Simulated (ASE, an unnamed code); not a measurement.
# Cs2ThCl6 (P-3m1) (72 atoms): cheaper and dearer calculations compared, part 2 of 3

Aim: see how far forces, energy, pressure and gap of Cs2ThCl6 (P-3m1) (72 atoms) move when the settings change, and what each change costs. A setting counts as converged where the r.m.s. difference of forces stays under 1 % of the r.m.s. force.

unnamed code; Kohn-Sham DFT, PBE, norm-conserving pseudopotentials, plane waves.

The cell: 16 Cs, 8 Th and 48 Cl. The Brillouin zone is sampled at Γ only, in a cell whose shortest periodic width is 12 Å. Spin–orbit coupling is left out.

So far. Step 4 (Cutoff 760 eV): Forces differ from the reference by 0.79 meV/Å r.m.s., 0.14 % of their size, well within a tolerance of 1 %; the energy by +1.8 meV/atom and the gap by +0.034 eV.

## 5. Dispersion D3(BJ)

Semilocal functionals miss long-range dispersion, so a term for it is added. Such a term doesn't depend on the density, so the levels stay.

This step: Kohn-Sham DFT, PBE+D3(BJ), norm-conserving pseudopotentials, plane waves (unnamed code).

The input, input.yaml:

```yaml
crystal:
  lattice:
    - [15.228, 0.0, 0.0]
    - [-7.614, 13.18783, 0.0]
    - [0.0, 0.0, 12.076]
  atoms:
    [... the 72 atom lines of step 2 ...]
kpoints:
  mp_grid: { grid: [1, 1, 1] }
hamiltonian:
  xc: pbe
  pseudopotentials: { kind: nc, accuracy: standard }
  dispersion: d3bj
scf:
  occupations: { method: fixed }
output:
  forces: true
  stress: true
  eigenvalues: true
```

Run with:

```sh
$ dft run input.yaml --threads 4 --pin off --max-ram 15872MiB --backend cpu --events-out ev --progress --plain --runs-dir out
```

Numbers of over 12 decimals in the logs are rounded to 6 here.

The log of the run:

```text
[...]
Crystal: 72 atoms, lattice volume = 2425.154 Å³
Basis set: ecut = 950 eV, 161233 PW (Γ), exchange–correlation on 320×320×250 points (8 copies of the dense FFT grid, shifted against one another)
Bands: 400, of which v1, the nominal top of the filled ones, is band 328 counted from 1 (327 counted from 0)
Symmetry: 1 space group operations
[...]
k-points: 1
[...]
SCF iter   1: F=—  HF=-69678.530976 eV  |F-HF|=—  |Δ(HF+E_count)|=         —  Δρ=3.17e-1  dr2=6.33e3  ethr=3.10e-3  ⟨swp⟩=6.0  Hψ=1699  notcnv=0  defer=48
[...]
SCF iter   5: F=—  HF=-69534.235935 eV  |F-HF|=—  |Δ(HF+E_count)|=    3.96e1  Δρ=1.97e-2  dr2=2.46e1  ethr=3.10e-3  ⟨swp⟩=10.0  Hψ=1302  notcnv=0  defer=48
[...]
SCF iter  16: F=—  HF=-69526.694904 eV  |F-HF|=—  |Δ(HF+E_count)|=   2.04e-7  Δρ=1.21e-6  dr2=1.21e-7  ethr=1.62e-10  ⟨swp⟩=6.0  Hψ=864  notcnv=0  defer=52
SCF iter  17: F=-69526.694904 eV  HF=-69526.694904 eV  |F-HF|=3.39e-8  |Δ(HF+E_count)|=   3.96e-9  Δρ=8.05e-7  dr2=4.00e-8  ethr=1.52e-11  ⟨swp⟩=40.0  Hψ=5690  notcnv=0
SCF 1 converged in 17 iterations: F = -69526.694904 eV  dr2 = 4.00e-8
SCF converged after 17 iterations
Free energy (F): -69526.694904 eV
[...]
Internal energy: -69526.694904 eV  (E = F + TS)
E sigma→0 (E₀):  -69526.694904 eV
Fermi energy:    2.789197 eV
[...]
Σ components = -69526.694904   (vs F -69526.694904, Δ=0.00e0)
--- Forces (eV/Å), atoms counted from 1 ---
  atom   1  Cs     0.00228446     0.01407207    -0.05159046
  atom   2  Cs     0.00742322     0.00184805     0.06269552
  atom   3  Th    -0.12728893     0.04195952     0.00412585
  atom   4  Cl    -0.89532105     0.50938511    -0.70891622
[...]
atom  72  Cl     0.02016185     1.00077133     0.69841502
  max |Σ_I F_I| component: 1.35e-5 eV/Å
--- Stress (GPa, compression-positive) ---
       -2.657511      -0.003757       0.001737
       -0.003757      -2.663707       0.001747
        0.001737       0.001747      -2.744962
  P = ⅓ Tr σ = -2.6887 GPa (-26.887 kbar)
--- Band table (eV) ---
[...]
```

Run time: 94 s. Hardware: 4 threads of AMD EPYC 9R45, shared host; peak memory 8 GiB.

Forces differ from the reference by 5.3 meV/Å r.m.s., 0.94 % of their size; the pressure by -0.98 GPa.

## 6. Support functions medium

The cell is solved in localised support functions.

This step: Kohn-Sham DFT, PBE, norm-conserving pseudopotentials, localised support functions (medium) (unnamed code).

input.yaml, the sections that differ from step 5:

```yaml
hamiltonian:
  xc: pbe
  pseudopotentials: { kind: nc, accuracy: standard }
scf:
  occupations: { method: fixed }
  eigensolver: { kind: { support_functions: { accuracy: medium } } }
  max_iter: 150
# crystal, kpoints, output: as in step 5
```

The log of the run:

```text
Warning: scf.eigensolver.kind.support_functions: disabling space-group detection — the functions' gradient is summed over unrotated k-points, so no spatial operation reduces the k-mesh or symmetrises the density; time reversal is kept, so that k and −k are solved as one point where they differ and the mesh holds both, and exact exchange and, on two spinor components, a DFT+U term hold to it where the run has them: [...]
settings of this run that can trade accuracy for cost: scf.eigensolver.kind.support_functions [...]
Engine: dft, x86_64-unknown-linux-gnu
Pseudopotentials: kind: nc
Pseudopotential: Cs, nc, valence charge 9, recommended cutoff 680.284656 eV (normal), Cs.nc.paw (PseudoDojo's, or run here from an input of PseudoDojo's; its table is named by hamiltonian.pseudopotentials.accuracy)
Pseudopotential: Th, nc, valence charge 22, recommended cutoff 950 eV (normal), Th.nc.paw
Pseudopotential: Cl, nc, valence charge 7, recommended cutoff 789.130201 eV (normal), Cl.nc.paw (PseudoDojo's, or run here from an input of PseudoDojo's; its table is named by hamiltonian.pseudopotentials.accuracy)
Functional definition: PBE
  parameter kappa = 0.804
  parameter beta = 0.066725
  exchange = pbe_x(kappa = kappa, mu = beta*pi^2/3)
  correlation = pbe_c(beta = beta)
Error: memory limit exceeded: the `scf loop` phase needs 20.19 GiB against the 14.40 GiB that it is held to where no share of the host's memory is typed; largest carriers: support functions 15.95 GiB, density mixer 1.74 GiB, ion tables 0.81 GiB, iteration grids 0.42 GiB, unmodelled-tail allowance 0.36 GiB; [...]
```

Run time: 5.5 s. Hardware: 4 threads; peak memory 0.94 GiB.

The run ended with an error.

The program's message: “Error: memory limit exceeded: the `scf loop` phase needs 20.19 GiB against the 14.40 GiB that it is held to where no share of the host's memory is typed; largest carriers: support functions 15.95 GiB, …”

## 7. Support functions medium

After the refusal for memory the run is tried again with basis.xc_grid typed, in the hope of saving memory. Against the reference, the basis becomes support functions and the exchange-correlation grid changes.

Edit input.yaml of step 6 so:

```diff
@@ -20 +20,3 @@
   eigenvalues: true
+basis:
+  xc_grid: 1
```

The log of the run:

```text
Warning: scf.eigensolver.kind.support_functions: disabling space-group detection — the functions' gradient is summed over unrotated k-points, so no spatial operation reduces the k-mesh or symmetrises the density; time reversal is kept, so that k and −k are solved as one point where they differ and the mesh holds both, and exact exchange and, on two spinor components, a DFT+U term hold to it where the run has them: [...]
Warning: support functions under the default level of basis.xc_grid: at basis.xc_grid: 1 exchange and correlation are summed on fewer points, where forces can miss the bounds of the functions' level; take no difference of energies between a run at 1 and one at another level, and run at basis.xc_grid: [...]
settings of this run that can trade accuracy for cost: scf.eigensolver.kind.support_functions [...]
Engine: dft, x86_64-unknown-linux-gnu
Pseudopotentials: kind: nc
Pseudopotential: Cs, nc, valence charge 9, recommended cutoff 680.284656 eV (normal), Cs.nc.paw (PseudoDojo's, or run here from an input of PseudoDojo's; its table is named by hamiltonian.pseudopotentials.accuracy)
Pseudopotential: Th, nc, valence charge 22, recommended cutoff 950 eV (normal), Th.nc.paw
Pseudopotential: Cl, nc, valence charge 7, recommended cutoff 789.130201 eV (normal), Cl.nc.paw (PseudoDojo's, or run here from an input of PseudoDojo's; its table is named by hamiltonian.pseudopotentials.accuracy)
[... 5 lines on functional and potentials left out ...]
Error: memory limit exceeded: the `scf loop` phase needs 20.05 GiB against the 14.40 GiB that it is held to where no share of the host's memory is typed; largest carriers: support functions 15.95 GiB, density mixer 1.74 GiB, iteration grids 1.08 GiB, unmodelled-tail allowance 0.36 GiB, ion tables 0.24 GiB; [...]
```

Elapsed: 5.5 s, on 4 threads; peak memory 0.94 GiB.

The run ended with an error.

The program's message: “Error: memory limit exceeded: the `scf loop` phase needs 20.05 GiB against the 14.40 GiB that it is held to where no share of the host's memory is typed; largest carriers: support functions 15.95 GiB, …”

## 8. Cutoff 1187 eV

A higher cutoff tests whether the basis of the reference is converged. It goes from 950 to 1187 eV.

This step: Kohn-Sham DFT, PBE, norm-conserving pseudopotentials, plane waves (unnamed code).

input.yaml, the sections that differ from step 7:

```yaml
scf:
  occupations: { method: fixed }
basis:
  ecutwfc: "1187 eV"
# crystal, kpoints, hamiltonian, output: as in step 7
```

The log of the run:

```text
[...]
Crystal: 72 atoms, lattice volume = 2425.154 Å³
Basis set: ecut = 1187 eV, 225163 PW (Γ), exchange–correlation on 360×360×288 points (8 copies of the dense FFT grid, shifted against one another)
Bands: 400, of which v1, the nominal top of the filled ones, is band 328 counted from 1 (327 counted from 0)
Symmetry: 1 space group operations
[...]
k-points: 1
[...]
SCF iter   1: F=—  HF=-69663.865302 eV  |F-HF|=—  |Δ(HF+E_count)|=         —  Δρ=3.16e-1  dr2=6.31e3  ethr=3.10e-3  ⟨swp⟩=6.0  Hψ=1747  notcnv=0  defer=48
[...]
SCF iter   5: F=—  HF=-69519.137318 eV  |F-HF|=—  |Δ(HF+E_count)|=    3.94e1  Δρ=2.02e-2  dr2=2.64e1  ethr=3.10e-3  ⟨swp⟩=6.0  Hψ=787  notcnv=0  defer=44
[...]
SCF iter  16: F=—  HF=-69511.985246 eV  |F-HF|=—  |Δ(HF+E_count)|=   6.09e-8  Δρ=1.70e-6  dr2=1.91e-7  ethr=9.07e-11  ⟨swp⟩=7.0  Hψ=810  notcnv=0  defer=52
SCF iter  17: F=-69511.985246 eV  HF=-69511.985246 eV  |F-HF|=5.29e-8  |Δ(HF+E_count)|=   5.24e-9  Δρ=1.08e-6  dr2=6.40e-8  ethr=1.52e-11  ⟨swp⟩=44.0  Hψ=6731  notcnv=0
SCF 1 converged in 17 iterations: F = -69511.985246 eV  dr2 = 6.40e-8
SCF converged after 17 iterations
Free energy (F): -69511.985246 eV
[...]
Internal energy: -69511.985246 eV  (E = F + TS)
E sigma→0 (E₀):  -69511.985246 eV
Fermi energy:    2.789185 eV
[...]
Σ components = -69511.985246   (vs F -69511.985246, Δ=0.00e0)
--- Forces (eV/Å), atoms counted from 1 ---
  atom   1  Cs     0.00209631     0.01408457    -0.04577482
  atom   2  Cs     0.00737094     0.00184827     0.05662660
  atom   3  Th    -0.12700408     0.04204190     0.00421057
  atom   4  Cl    -0.88746626     0.50512778    -0.71535072
[...]
atom  72  Cl     0.02009623     0.99203615     0.70473378
  max |Σ_I F_I| component: 1.89e-5 eV/Å
--- Stress (GPa, compression-positive) ---
       -1.691005      -0.003761       0.001693
       -0.003761      -1.697385       0.001806
        0.001693       0.001806      -1.739815
  P = ⅓ Tr σ = -1.7094 GPa (-17.094 kbar)
--- Band table (eV) ---
[...]
```

Run time: 2.1 min. Hardware: 4 threads; peak memory 11 GiB; 8.3 min of CPU time.

Forces differ from the reference by 0.018 meV/Å r.m.s., 0.0032 % of their size, well within a tolerance of 1 %; the energy by -0.082 meV/atom. It took 2.1 min and 17 cycles; the reference's time can't be set against it, since the two runs asked for unlike analyses.

Runs without a result: support functions medium (refused); support functions medium (refused).

## 9. All settings compared

Each row is set against the plane-wave reference (Kohn-Sham DFT, PBE, norm-conserving pseudopotentials, plane waves; r.m.s. force component 0.568 eV/Å). Energies are set beside the reference only for runs with its functional, potentials and electron count. The program adds a Pulay correction for the finite basis to its stress, so pressure follows the cutoff otherwise than in a code without one. Times are for 4 threads of AMD EPYC 9R45, shared host. The reference's time includes the DOS and grids, which some other runs skip.

```csv
run,"Δ force, r.m.s. (meV/Å)",share of r.m.s. force (%),Δ energy (meV/atom),Δ pressure (GPa),Δ gap (eV),cycles,time,host memory (GiB)
reference,-,-,-,-,-,15,91 s,8.2
cutoff 570 eV,4.03,0.71,115,-0.0151,0.514,14,27 s,4.0
cutoff 760 eV,0.788,0.139,1.81,-0.004,0.0339,16,55 s,6.0
dispersion D3(BJ),5.34,0.942,-,-0.980,-1.0e-4,17,94 s,8.0
cutoff 1187 eV,0.018,0.0032,-0.0816,-3.0e-4,-4.0e-4,17,2.1 min,11
```

## 10. The reference in detail

The comparisons rest on this run, so its electronic structure is set out here.

Length of the force by element:

```csv
element,coordination,atoms,mean length of the force (eV/Å),spread,least,most
Cl,all,48,1.20,0.0494,1.11,1.32
Cs,all,16,0.048,0.0122,0.0195,0.0672
Th,all,8,0.139,0.0341,0.0759,0.186
```

Löwdin charges by element (they lack the spilled electrons, 0.023 e an atom on average):

```csv
element,coordination,atoms,mean charge (e),spread,least,most
Cl,all,48,-0.377,0.0062,-0.390,-0.364
Cs,all,16,0.768,3.0e-4,0.768,0.769
Th,all,8,0.927,0.0042,0.918,0.933
```

Density of states as counts of states in windows of 1 eV (from the Fermi level), total and the larger projections:

```csv
from (eV),to (eV),total,Cl p,Th f,Cs p,Cl s,Th p
-18,-17,0.0,0.0,0.0,0.0,0.0,0.0
-17,-16,46.1,1.1,0.0,0.0,3.4,41.3
-16,-15,1.9,0.0,0.0,0.0,0.1,1.7
-15,-14,0.0,0.0,0.0,0.0,0.0,0.0
-14,-13,0.3,0.0,0.0,0.0,0.3,0.0
-13,-12,95.6,0.1,0.3,0.1,84.9,3.7
-12,-11,0.1,0.0,0.0,0.0,0.0,0.0
-11,-7,0.0,0.0,0.0,0.0,0.0,0.0
-7,-6,0.1,0.0,0.0,0.1,0.0,0.0
-6,-5,95.9,2.2,0.0,92.9,0.3,0.0
-5,-3,0.0,0.0,0.0,0.0,0.0,0.0
-3,-2,19.0,15.4,0.0,0.2,0.2,0.0
-2,-1,126.9,110.2,1.7,1.5,0.8,0.5
-1,0,141.1,133.4,3.3,0.8,0.2,0.6
0,1,1.0,1.0,0.0,0.0,0.0,0.0
1,3,0.0,0.0,0.0,0.0,0.0,0.0
3,4,53.6,1.3,51.8,0.0,0.0,0.0
```

With fixed occupations the program's Fermi level is the highest filled level; weight inside the gap is the broadening of levels at its edges.

Between -26 and -18 eV lie 32 more states.

The stored curve holds about 560 of the 656 electrons; the rest, give or take the few that broadening carries across the Fermi level, lie in deeper levels below its range.

The levels nearest the highest filled one (over half full), pooled over k-points and spins:

```csv
level less the highest filled one (eV),occupation
-0.115,2
-0.108,2
-0.0964,2
-0.0923,2
-0.0911,2
0,2
3.82,0
3.84,0
3.85,0
3.86,0
3.87,0
3.88,0
```

Valence density in the ab plane at fractional z = 0.124, with atoms of Cs and Cl within 0.2 Å of it. It is the smooth field of the valence electrons, not physical close to the nuclei.

Ten even steps from '0' (0.0 e/Å³) to '9' (1.6 e/Å³), each cell a mean:
```
0013564200001256521000012465310000245531000
0278696200026869730000148689300014868941000
2697772000159777310001388684100038868510000
1355310000135531000001255420000024542000000
0000000000000000000000000000000000000000000
0000121100000001110000000112100000001111000
0026886200001355641000014788410000245653100
0386496100025412641000268478300013531363000
2598741000146335410001389862000026534530000
1232100000135542000000133200000024543100000
0000000000000000000000000000000000000000000
0000000000000000000000000000000000000000000
0013564200001256421000012465310000145531000
0268697200026869730000148679410013867941000
1597772000159777300001389685100038968510000
1355310000135531000001245420000024542000000
0000000000000000000000000000000000000000000
0000111100000001110000000111100000001111000
0025886200001355642000014788410000245653100
1486495100025512551000268478300013531363000
2598841000146335410001389862000026534530000
1232100000134542000000133200000024543100000
0000000000000000000000000000000000000000000
0000000000000000000000000000000000000000000
```
Columns run along a (15.2 Å), rows up along b (15.2 Å). Atoms in or near the plane, at fractional coordinates: Cs at (0.33, 0.17), Cl at (0.09, 0.41), Cl at (0.09, 0.18), Cl at (0.32, 0.41), Cs at (0.33, 0.67), Cl at (0.09, 0.91), Cl at (0.09, 0.68), Cl at (0.32, 0.91), Cs at (0.83, 0.17), Cl at (0.59, 0.41), Cl at (0.59, 0.18), Cl at (0.82, 0.41), Cs at (0.83, 0.67), Cl at (0.59, 0.91) and more.

(Part 2 of 3 ends here.)

[Logs are printed without paths, hosts, clocks, repeated set-up lines and the standing remarks that a program may print on its own settings, such as how far it seeks lower states.]

[Hosts, paths, dates, database ids (printed as entryN), source tags and the programs' standing remarks are cut or masked in the printed files.]
